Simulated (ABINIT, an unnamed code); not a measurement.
# Quasiparticle gap of SrAlSiH (P3m1) in ABINIT, part 2 of 3

Wanted: ground state, empty states, screening and self-energy for SrAlSiH (P3m1).

ABINIT 10.8.3; LDA and many-body steps on it, plane waves. Known limits of the many-body steps: not at the basis limit; no spin-orbit coupling; coarse k mesh.

So far. Step 2 (Ground state): The gap is indirect, with the least direct gap 0.70 eV higher.

### Step 3. Bands along the symmetry lines

Level of this step: DFT, LDA, plane waves, norm-conserving pseudopotentials (ABINIT).

The cheap functional maps the bands first; the places of the edges decide which points the dearer methods must see.

File run.abi:

```
acell 3*1.0 Angstrom
rprim 
  4.229390707967 0.000000000008 0.000000000000
  -2.114695353990 3.662759795625 0.000000000000
  0.000000000000 0.000000000000 4.964784000000
ntypat 4
znucl 38 13 14 1
natom 4
typat 1 2 3 4
xred 
  0.000000000000 0.000000000000 0.000185000000
  0.666666666667 0.333333333333 0.460426000000
  0.333333333333 0.666666666667 0.554735000000
  0.666666666667 0.333333333333 0.107654000000
pp_dirpath "pseudos"
pseudos "Sr.upf, Al.upf, Si.upf, H.upf"
ecut 31
iscf -2
irdden 1
kptopt 0
nkpt 75
kpt 
  0.00000000 0.00000000 0.00000000
  0.06250000 0.00000000 0.00000000
  0.12500000 0.00000000 0.00000000
  0.18750000 0.00000000 0.00000000
  0.25000000 0.00000000 0.00000000
  0.31250000 0.00000000 0.00000000
  0.37500000 0.00000000 0.00000000
  0.43750000 0.00000000 0.00000000
  0.50000000 0.00000000 0.00000000
  0.47916667 0.04166667 0.00000000
  0.45833333 0.08333333 0.00000000
  0.43750000 0.12500000 0.00000000
  0.41666666 0.16666666 0.00000000
  0.39583333 0.20833333 0.00000000
  0.37500000 0.25000000 0.00000000
  0.35416666 0.29166666 0.00000000
  0.33333333 0.33333333 0.00000000
  0.29166666 0.29166666 0.00000000
  0.25000000 0.25000000 0.00000000
  0.20833333 0.20833333 0.00000000
  0.16666666 0.16666666 0.00000000
  0.12500000 0.12500000 0.00000000
  0.08333333 0.08333333 0.00000000
  0.04166667 0.04166667 0.00000000
  0.00000000 0.00000000 0.00000000
  0.00000000 0.00000000 0.06250000
  0.00000000 0.00000000 0.12500000
  0.00000000 0.00000000 0.18750000
  0.00000000 0.00000000 0.25000000
  0.00000000 0.00000000 0.31250000
  0.00000000 0.00000000 0.37500000
  0.00000000 0.00000000 0.43750000
  0.00000000 0.00000000 0.50000000
  0.06250000 0.00000000 0.50000000
  0.12500000 0.00000000 0.50000000
  0.18750000 0.00000000 0.50000000
  0.25000000 0.00000000 0.50000000
  0.31250000 0.00000000 0.50000000
  0.37500000 0.00000000 0.50000000
  0.43750000 0.00000000 0.50000000
  0.50000000 0.00000000 0.50000000
  0.47916667 0.04166667 0.50000000
  0.45833333 0.08333333 0.50000000
  0.43750000 0.12500000 0.50000000
  0.41666666 0.16666666 0.50000000
  0.39583333 0.20833333 0.50000000
  0.37500000 0.25000000 0.50000000
  0.35416666 0.29166666 0.50000000
  0.33333333 0.33333333 0.50000000
  0.29166666 0.29166666 0.50000000
  0.25000000 0.25000000 0.50000000
  0.20833333 0.20833333 0.50000000
  0.16666666 0.16666666 0.50000000
  0.12500000 0.12500000 0.50000000
  0.08333333 0.08333333 0.50000000
  0.04166667 0.04166667 0.50000000
  0.00000000 0.00000000 0.50000000
  0.50000000 0.00000000 0.50000000
  0.50000000 0.00000000 0.43750000
  0.50000000 0.00000000 0.37500000
  0.50000000 0.00000000 0.31250000
  0.50000000 0.00000000 0.25000000
  0.50000000 0.00000000 0.18750000
  0.50000000 0.00000000 0.12500000
  0.50000000 0.00000000 0.06250000
  0.50000000 -0.00000000 0.00000000
  0.33333333 0.33333333 0.50000000
  0.33333333 0.33333333 0.43750000
  0.33333333 0.33333333 0.37500000
  0.33333333 0.33333333 0.31250000
  0.33333333 0.33333333 0.25000000
  0.33333333 0.33333333 0.18750000
  0.33333333 0.33333333 0.12500000
  0.33333333 0.33333333 0.06250000
  0.33333333 0.33333333 0.00000000
istwfk *1
nband 16
nbdbuf 2
tolwfr 1e-08
nstep 40
prtwf 0
prtvol 0
indata_prefix "in"
outdata_prefix "out"
tmpdata_prefix "tmp"
```

The run is started by

```bash
> OMP_NUM_THREADS=1 mpirun -n 4 abinit run.abi > log
```

Numbers of over 12 decimals in the logs are rounded to 6 here.

Log:

```text
.Version 10.8.3 of ABINIT. v10.8.2 released Aug 2026.

 Symmetries : space group P3 m 1 (#156); Bravais hP (primitive hexag.)
[... echo of the input left out ...]
== DATASET  1 ==================================================================
-   mpi_nproc: 4, omp_nthreads: 1 (-1 if OMP is not activated)

--- !DatasetInfo
iteration_state: {dtset: 1, }
dimensions: {natom: 4, nkpt: 75, mband: 16, nsppol: 1, nspinor: 1, nspden: 1, mpw: 4320, }
cutoff_energies: {ecut:  31.0, pawecutdg:  -1.0, }
electrons: {nelect:   1.80000000E+01, charge:   0.00000000E+00, occopt:   1.00000000E+00, tsmear:   1.00000000E-02, }

 Real(R)+Recip(G) space primitive vectors, cartesian coordinates (Bohr,Bohr^-1):
 R(1)=  7.9923901  0.0000000  0.0000000  G(1)=  0.1251190  0.0722375  0.0000000
 R(2)= -3.9961951  6.9216129  0.0000000  G(2)=  0.0000000  0.1444750  0.0000000
 R(3)=  0.0000000  0.0000000  9.3820820  G(3)=  0.0000000  0.0000000  0.1065861
 Unit cell volume ucvol=  5.1901894E+02 bohr^3
 Angles (23,13,12)=  9.00000000E+01  9.00000000E+01  1.20000000E+02 degrees

 getcut: wavevector=  0.0000  0.0000  0.0000  ngfft=  45  45  48
         ecut(hartree)=     31.000   => boxcut(ratio)=   2.04125

--- Pseudopotential description ------------------------------------------------
- Sr Generated using ONCVPSP code by D. R. Hamann
- 38.00000  10.00000  180309                  znucl, zion, pspdat
12 -1012 2 -1 1812                            pspcod,pspxc,lmax,lloc,mmax
     nproj     2     2     2
  pspatm : epsatm=   12.22067766
         --- l  ekb(1:nproj) -->
             0   10.067142    1.054393
             1    7.520551    1.675795
             2    4.085003    0.971115
 pspatm: atomic psp has been read  and splines computed

- Al Generated using ONCVPSP code by D. R. Hamann
- 13.00000   3.00000  180309                  znucl, zion, pspdat
12 -1012 2 -1 1854                            pspcod,pspxc,lmax,lloc,mmax
     nproj     2     2     2
  pspatm : epsatm=    0.57439143
         --- l  ekb(1:nproj) -->
[...]
pspatm: atomic psp has been read  and splines computed

- Si Generated using ONCVPSP code by D. R. Hamann
- 14.00000   4.00000  180309                  znucl, zion, pspdat
12 -1012 2 -1 1510                            pspcod,pspxc,lmax,lloc,mmax
     nproj     2     2     2
  pspatm : epsatm=    6.67003958
         --- l  ekb(1:nproj) -->
[...]
pspatm: atomic psp has been read  and splines computed

- H Generated using ONCVPSP code by D. R. Hamann
-  1.00000   1.00000  180309                  znucl, zion, pspdat
12 -1012 1 -1 1180                            pspcod,pspxc,lmax,lloc,mmax
     nproj     2     1     0
  pspatm : epsatm=    0.35439867
         --- l  ekb(1:nproj) -->
[...]
1   -0.275071
 pspatm: atomic psp has been read  and splines computed

[...]
Non-SCF case, kpt    3 (  0.12500  0.00000  0.00000), residuals and eigenvalues=
[...]
3.4583E-01  3.5533E-01  3.5871E-01  3.8147E-01
[...]
Non-SCF case, kpt   74 (  0.33333  0.33333  0.06250), residuals and eigenvalues=
[...]
Non-SCF case, kpt   75 (  0.33333  0.33333  0.00000), residuals and eigenvalues=
[...]
-1.0823E+00 -4.2701E-01 -4.2562E-01 -4.2470E-01 -4.9983E-02 -2.4538E-02
  7.1957E-02  1.0826E-01  1.7833E-01  2.4193E-01  3.0195E-01  3.4353E-01
[...]
--- !ResultsGS
iteration_state: {dtset: 1, }
comment   : Summary of ground state results
lattice_vectors:
- [  7.9923901,   0.0000000,   0.0000000, ]
- [ -3.9961951,   6.9216129,   0.0000000, ]
- [  0.0000000,   0.0000000,   9.3820820, ]
lattice_lengths: [   7.99239,    7.99239,    9.38208, ]
lattice_angles: [ 90.000,  90.000, 120.000, ] # degrees, (23, 13, 12)
lattice_volume:   5.1901894E+02
convergence: {deltae:  0.000E+00, res2:  0.000E+00, residm:  9.996E-09, diffor:  0.000E+00, }
etotal    :  -4.15405859E+01
entropy   :   0.00000000E+00
fermie    :   2.05492941E-01
cartesian_stress_tensor: null
pressure_GPa: null
xred      :
- [  0.0000E+00,   0.0000E+00,   1.8500E-04, Sr]
- [  6.6667E-01,   3.3333E-01,   4.6043E-01, Al]
- [  3.3333E-01,   6.6667E-01,   5.5473E-01, Si]
- [  6.6667E-01,   3.3333E-01,   1.0765E-01,  H]
cartesian_forces: null
force_length_stats: {min: null, max: null, mean: null, }

 Integrated electronic density in atomic spheres:
 ------------------------------------------------
 Atom  Sphere_radius  Integrated_density
[...]
================================================================================

 ----iterations are completed or convergence reached----

 Mean square residual over all n,k,spin=   56.746E-10; max=  99.962E-10
 reduced coordinates (array xred) for    4 atoms
[...]
0.333333333333      0.666666666667      0.554735000000
       0.666666666667      0.333333333333      0.107654000000

 cartesian coordinates (angstrom) at end:
[...]
3     -4.33e-12     2.441840     2.754139
    4      2.114695     1.220920     0.534479
 length scales=  1.889726125908  1.889726125908  1.889726125908 bohr
              =  1.000000000000  1.000000000000  1.000000000000 angstroms
 prteigrs : about to open file out_EIG
 Eigenvalues (hartree) for nkpt=  75  k points:
 kpt#   1, nband= 16, wtk=  1.00000, kpt=  0.0000  0.0000  0.0000 (reduced coord)
[...]
kpt#   2, nband= 16, wtk=  1.00000, kpt=  0.0625  0.0000  0.0000 (reduced coord)
[...]
kpt#   3, nband= 16, wtk=  1.00000, kpt=  0.1250  0.0000  0.0000 (reduced coord)
[...]
kpt#  74, nband= 16, wtk=  1.00000, kpt=  0.3333  0.3333  0.0625 (reduced coord)
[...]
kpt#  75, nband= 16, wtk=  1.00000, kpt=  0.3333  0.3333  0.0000 (reduced coord)
  -1.08235   -0.42701   -0.42562   -0.42470   -0.04998   -0.02454    0.07196    0.10826
   0.17833    0.24193    0.30195    0.34353    0.37875    0.40871    0.41011    0.41882

== END DATASET(S) ==============================================================
================================================================================

 -outvars: echo values of variables after computation  --------
            nband          16
             nkpt          75
          spgroup         156
 [... the other variables as echoed above ...]

 Calculation completed.
```

This step gave:

```
gap                        : 0.5279 eV
k of the valence top       : 0, 0, 0.5
k of the conduction bottom : 0.5, 0, 0.125
least direct gap           : 1.231 eV
```

The gap is 0.528 eV, −0.005 eV from the run before at this level.

Electronic bands along the path, in eV, zero at the top of the highest filled band:

| point | band 6 | band 7 | band 8 | band 9 | band 10 | band 11 | band 12 | band 13 |
| --- | --- | --- | --- | --- | --- | --- | --- | --- |
| Γ | -4.38 | -1.45 | -0.67 | -0.67 | 1.44 | 2.92 | 2.92 | 4.23 |
| halfway | -4.82 | -2.47 | -1.14 | -1.13 | 1.19 | 2.63 | 3.28 | 3.32 |
| M | -6.29 | -3.15 | -1.50 | -0.70 | 0.53 | 2.07 | 2.72 | 3.00 |
| halfway | -6.22 | -3.26 | -2.37 | -0.68 | 1.02 | 2.28 | 3.01 | 3.96 |
| K | -6.26 | -3.63 | -2.65 | -0.74 | 0.99 | 2.62 | 3.76 | 4.71 |
| halfway | -4.97 | -2.51 | -1.87 | -1.00 | 2.08 | 2.26 | 2.40 | 3.95 |
| Γ | -4.38 | -1.45 | -0.67 | -0.67 | 1.44 | 2.92 | 2.92 | 4.23 |
| halfway | -5.18 | -0.71 | -0.50 | -0.50 | 1.76 | 2.14 | 2.14 | 3.38 |
| A | -5.91 | -0.28 | -0.28 | 0.00 | 1.72 | 1.72 | 1.94 | 2.65 |
| halfway | -5.42 | -2.98 | -1.28 | -0.97 | 1.52 | 3.06 | 3.13 | 4.00 |
| L | -5.64 | -3.98 | -1.82 | -1.54 | 1.29 | 3.05 | 4.38 | 4.70 |
| halfway | -5.78 | -3.89 | -2.47 | -1.38 | 2.40 | 2.67 | 4.56 | 4.58 |
| H | -6.05 | -3.77 | -2.93 | -1.20 | 1.96 | 4.09 | 4.78 | 4.86 |
| halfway | -5.33 | -3.25 | -1.85 | -1.03 | 2.32 | 3.19 | 3.25 | 3.39 |
| A | -5.91 | -0.28 | -0.28 | 0.00 | 1.72 | 1.72 | 1.94 | 2.65 |
| jump to L | -5.64 | -3.98 | -1.82 | -1.54 | 1.29 | 3.05 | 4.38 | 4.70 |
| halfway | -6.01 | -3.53 | -1.67 | -1.11 | 0.64 | 2.67 | 3.61 | 4.01 |
| M | -6.29 | -3.15 | -1.50 | -0.70 | 0.53 | 2.07 | 2.72 | 3.00 |
| jump to H | -6.05 | -3.77 | -2.93 | -1.20 | 1.96 | 4.09 | 4.78 | 4.86 |
| halfway | -6.17 | -3.31 | -3.28 | -1.00 | 2.36 | 2.99 | 3.51 | 4.18 |
| K | -6.26 | -3.63 | -2.65 | -0.74 | 0.99 | 2.62 | 3.76 | 4.71 |

The electronic bands as a text plot (rows in eV, shown from -8.0 to 2.7 only):

```
    2.4 |   ++   ++++++ ++++  +   +++      +   ++++ +++  +   ++
    2.0 | +   ++++     +++++   +++++        +++    ++++   +++
    1.5 |+ +           +    ++++ ++ ++++  +           +        +
    1.1 |   ++    +++++                 ++             +        +
    0.7 |     ++++                                      ++++
    0.2 |                         *                   *
   -0.2 |                       *****               ***
   -0.7 |**   **********   *****   ***             ***    **   **
   -1.1 |* ***          ****  *      **     *******     **  ***
   -1.6 |**   ***        *****      * ******       **  *****
   -2.0 |  *     *      **               **      **
   -2.5 |   *     *******            *     *   **  *
   -2.9 |    **        *                    ***             *  **
   -3.3 |      ***** **               *          **      *** ***
   -3.8 |           *                  **********      **   *   *
   -4.2 |*                 **
   -4.7 | ***            **  **
   -5.1 |    *          *      *      *         ***
   -5.6 |     *       **        *   ** *****   *   **  *
   -6.0 |      *  ** *           ***        ***      ** *** ***
   -6.4 |       **  *                                      *   **
   -6.9 |          **                        *              *****
   -7.3 |       ***  *                   **** **       *****
   -7.8 |     **      *                **       *
         Γ      M   K       Γ     A      L   H       A|L  M|H   K
```

### Step 4. Empty states on the mesh, 3×3×2 mesh, 84 bands

The sums over transitions need many empty states on a uniform mesh; this step solves for them.

File run.abi:

```
acell 3*1.0 Angstrom
rprim 
  4.229390707967 0.000000000008 0.000000000000
  -2.114695353990 3.662759795625 0.000000000000
  0.000000000000 0.000000000000 4.964784000000
ntypat 4
znucl 38 13 14 1
natom 4
typat 1 2 3 4
xred 
  0.000000000000 0.000000000000 0.000185000000
  0.666666666667 0.333333333333 0.460426000000
  0.333333333333 0.666666666667 0.554735000000
  0.666666666667 0.333333333333 0.107654000000
pp_dirpath "pseudos"
pseudos "Sr.upf, Al.upf, Si.upf, H.upf"
ecut 31
ngkpt 3 3 2
nshiftk 1
shiftk 0 0 0
kptopt 1
chksymbreak 0
iscf -2
irdden 1
istwfk *1
nband 84
nbdbuf 6
tolwfr 1e-09
nstep 60
prtvol 0
indata_prefix "in"
outdata_prefix "out"
tmpdata_prefix "tmp"
```

Log:

```text
.Version 10.8.3 of ABINIT. v10.8.2 released Aug 2026.

 Symmetries : space group P3 m 1 (#156); Bravais hP (primitive hexag.)
[... echo of the input left out ...]
== DATASET  1 ==================================================================
-   mpi_nproc: 4, omp_nthreads: 1 (-1 if OMP is not activated)

--- !DatasetInfo
iteration_state: {dtset: 1, }
dimensions: {natom: 4, nkpt: 6, mband: 84, nsppol: 1, nspinor: 1, nspden: 1, mpw: 4308, }
cutoff_energies: {ecut:  31.0, pawecutdg:  -1.0, }
electrons: {nelect:   1.80000000E+01, charge:   0.00000000E+00, occopt:   1.00000000E+00, tsmear:   1.00000000E-02, }

 Real(R)+Recip(G) space primitive vectors, cartesian coordinates (Bohr,Bohr^-1):
 R(1)=  7.9923901  0.0000000  0.0000000  G(1)=  0.1251190  0.0722375  0.0000000
 R(2)= -3.9961951  6.9216129  0.0000000  G(2)=  0.0000000  0.1444750  0.0000000
 R(3)=  0.0000000  0.0000000  9.3820820  G(3)=  0.0000000  0.0000000  0.1065861
 Unit cell volume ucvol=  5.1901894E+02 bohr^3
 Angles (23,13,12)=  9.00000000E+01  9.00000000E+01  1.20000000E+02 degrees

 getcut: wavevector=  0.0000  0.0000  0.0000  ngfft=  45  45  48
         ecut(hartree)=     31.000   => boxcut(ratio)=   2.04125

--- Pseudopotential description ------------------------------------------------
- Sr Generated using ONCVPSP code by D. R. Hamann
- 38.00000  10.00000  180309                  znucl, zion, pspdat
12 -1012 2 -1 1812                            pspcod,pspxc,lmax,lloc,mmax
     nproj     2     2     2
  pspatm : epsatm=   12.22067766
         --- l  ekb(1:nproj) -->
             0   10.067142    1.054393
             1    7.520551    1.675795
             2    4.085003    0.971115
 pspatm: atomic psp has been read  and splines computed

- Al Generated using ONCVPSP code by D. R. Hamann
- 13.00000   3.00000  180309                  znucl, zion, pspdat
12 -1012 2 -1 1854                            pspcod,pspxc,lmax,lloc,mmax
     nproj     2     2     2
  pspatm : epsatm=    0.57439143
         --- l  ekb(1:nproj) -->
[...]
pspatm: atomic psp has been read  and splines computed

- Si Generated using ONCVPSP code by D. R. Hamann
- 14.00000   4.00000  180309                  znucl, zion, pspdat
12 -1012 2 -1 1510                            pspcod,pspxc,lmax,lloc,mmax
     nproj     2     2     2
  pspatm : epsatm=    6.67003958
         --- l  ekb(1:nproj) -->
[...]
pspatm: atomic psp has been read  and splines computed

- H Generated using ONCVPSP code by D. R. Hamann
-  1.00000   1.00000  180309                  znucl, zion, pspdat
12 -1012 1 -1 1180                            pspcod,pspxc,lmax,lloc,mmax
     nproj     2     1     0
  pspatm : epsatm=    0.35439867
         --- l  ekb(1:nproj) -->
[...]
1   -0.275071
 pspatm: atomic psp has been read  and splines computed

[...]
Non-SCF case, kpt    1 (  0.00000  0.00000  0.00000), residuals and eigenvalues=
  7.19E-10  3.98E-10  1.22E-10  3.64E-10  1.16E-10  2.81E-10  1.25E-10  1.85E-10
  2.60E-10  4.22E-10  1.88E-10  4.82E-10  6.22E-10  8.94E-10  2.24E-10  5.68E-10
  2.69E-10  2.53E-10  3.52E-10  1.72E-10  8.47E-10  2.56E-10  3.08E-10  7.39E-10
[...]
2.98E-09  4.12E-08  4.86E-05  4.72E-05
 -1.0829E+00 -4.2642E-01 -4.2016E-01 -4.2016E-01 -1.3861E-01  4.4480E-02
  1.5218E-01  1.8095E-01  1.8095E-01  2.5842E-01  3.1265E-01  3.1265E-01
  3.6083E-01  3.6083E-01  3.7190E-01  3.7190E-01  3.7408E-01  3.9889E-01
[...]
1.7049E+00  1.7109E+00  1.7646E+00  1.8046E+00  1.8046E+00  1.8576E+00
  1.8576E+00  1.8822E+00  1.8918E+00  1.8918E+00  1.9460E+00  1.9738E+00
 prteigrs : prtvol=0 or 1, do not print more k-points.

--- !ResultsGS
iteration_state: {dtset: 1, }
comment   : Summary of ground state results
lattice_vectors:
- [  7.9923901,   0.0000000,   0.0000000, ]
- [ -3.9961951,   6.9216129,   0.0000000, ]
- [  0.0000000,   0.0000000,   9.3820820, ]
lattice_lengths: [   7.99239,    7.99239,    9.38208, ]
lattice_angles: [ 90.000,  90.000, 120.000, ] # degrees, (23, 13, 12)
lattice_volume:   5.1901894E+02
convergence: {deltae:  0.000E+00, res2:  0.000E+00, residm:  9.991E-10, diffor:  0.000E+00, }
etotal    :  -4.15405859E+01
entropy   :   0.00000000E+00
fermie    :   2.05492941E-01
cartesian_stress_tensor: null
pressure_GPa: null
xred      :
- [  0.0000E+00,   0.0000E+00,   1.8500E-04, Sr]
- [  6.6667E-01,   3.3333E-01,   4.6043E-01, Al]
- [  3.3333E-01,   6.6667E-01,   5.5473E-01, Si]
- [  6.6667E-01,   3.3333E-01,   1.0765E-01,  H]
cartesian_forces: null
force_length_stats: {min: null, max: null, mean: null, }

 Integrated electronic density in atomic spheres:
 ------------------------------------------------
 Atom  Sphere_radius  Integrated_density
[...]
================================================================================

 ----iterations are completed or convergence reached----

 Mean square residual over all n,k,spin=   51.393E-11; max=  99.914E-11
 reduced coordinates (array xred) for    4 atoms
[...]
0.333333333333      0.666666666667      0.554735000000
       0.666666666667      0.333333333333      0.107654000000

 cartesian coordinates (angstrom) at end:
    1      0.000000     0.000000     0.000918485
    2      2.114695     1.220920     2.285916
    3     -4.33e-12     2.441840     2.754139
    4      2.114695     1.220920     0.534479
 length scales=  1.889726125908  1.889726125908  1.889726125908 bohr
              =  1.000000000000  1.000000000000  1.000000000000 angstroms
 prteigrs : about to open file out_EIG
 Eigenvalues (hartree) for nkpt=   6  k points:
 kpt#   1, nband= 84, wtk=  0.05556, kpt=  0.0000  0.0000  0.0000 (reduced coord)
[...]
1.51004    1.51598    1.56385    1.63811    1.64009    1.64009    1.67811    1.70495
   1.70495    1.71094    1.76459    1.80461    1.80461    1.85757    1.85757    1.88217
   1.89182    1.89182    1.94598    1.97384
 prteigrs : prtvol=0 or 1, do not print more k-points.

== END DATASET(S) ==============================================================
================================================================================

 -outvars: echo values of variables after computation  --------
            nband          84
             nkpt           6
          spgroup         156
 [... the other variables as echoed above ...]

 Calculation completed.
```

Numbers from this step:

* gap: 0.8991 eV
* k of the valence top: 0, 0, 0.5
* k of the conduction bottom: 0.3333, 0, 0
* least direct gap: 1.724 eV
* k points computed: 6
* lowest point of the top converged band, above the valence top: 41.61 eV

On this mesh the gap is 0.899 eV. The earlier step found 0.533 eV, so this mesh misses an edge.

(Continued in part 3 of 3.)

[Paths, hosts, dates, memory and timing lines, banners, echoed tables and standing remarks are left out of the program output.]

[Logs are printed without paths, hosts, clocks, repeated set-up lines and the standing remarks that a program may print on its own settings, such as how far it seeks lower states.]

[Runs of the session that timed out or met a known fault of the program may be left out.]

[Hosts, paths, dates, database ids (printed as entryN), source tags and the programs' standing remarks are cut or masked in the printed files.]

[G0W0 gaps are taken among the corrected bands and points alone; a level outside them can change the order at an edge.]

[Where the unnamed code stands beside ABINIT at settings called matched, ABINIT's density can come from a denser mesh and the files from another edition; pairs whose starting gaps differed by over 0.03 eV were left out, so agreement reads better than it is.]
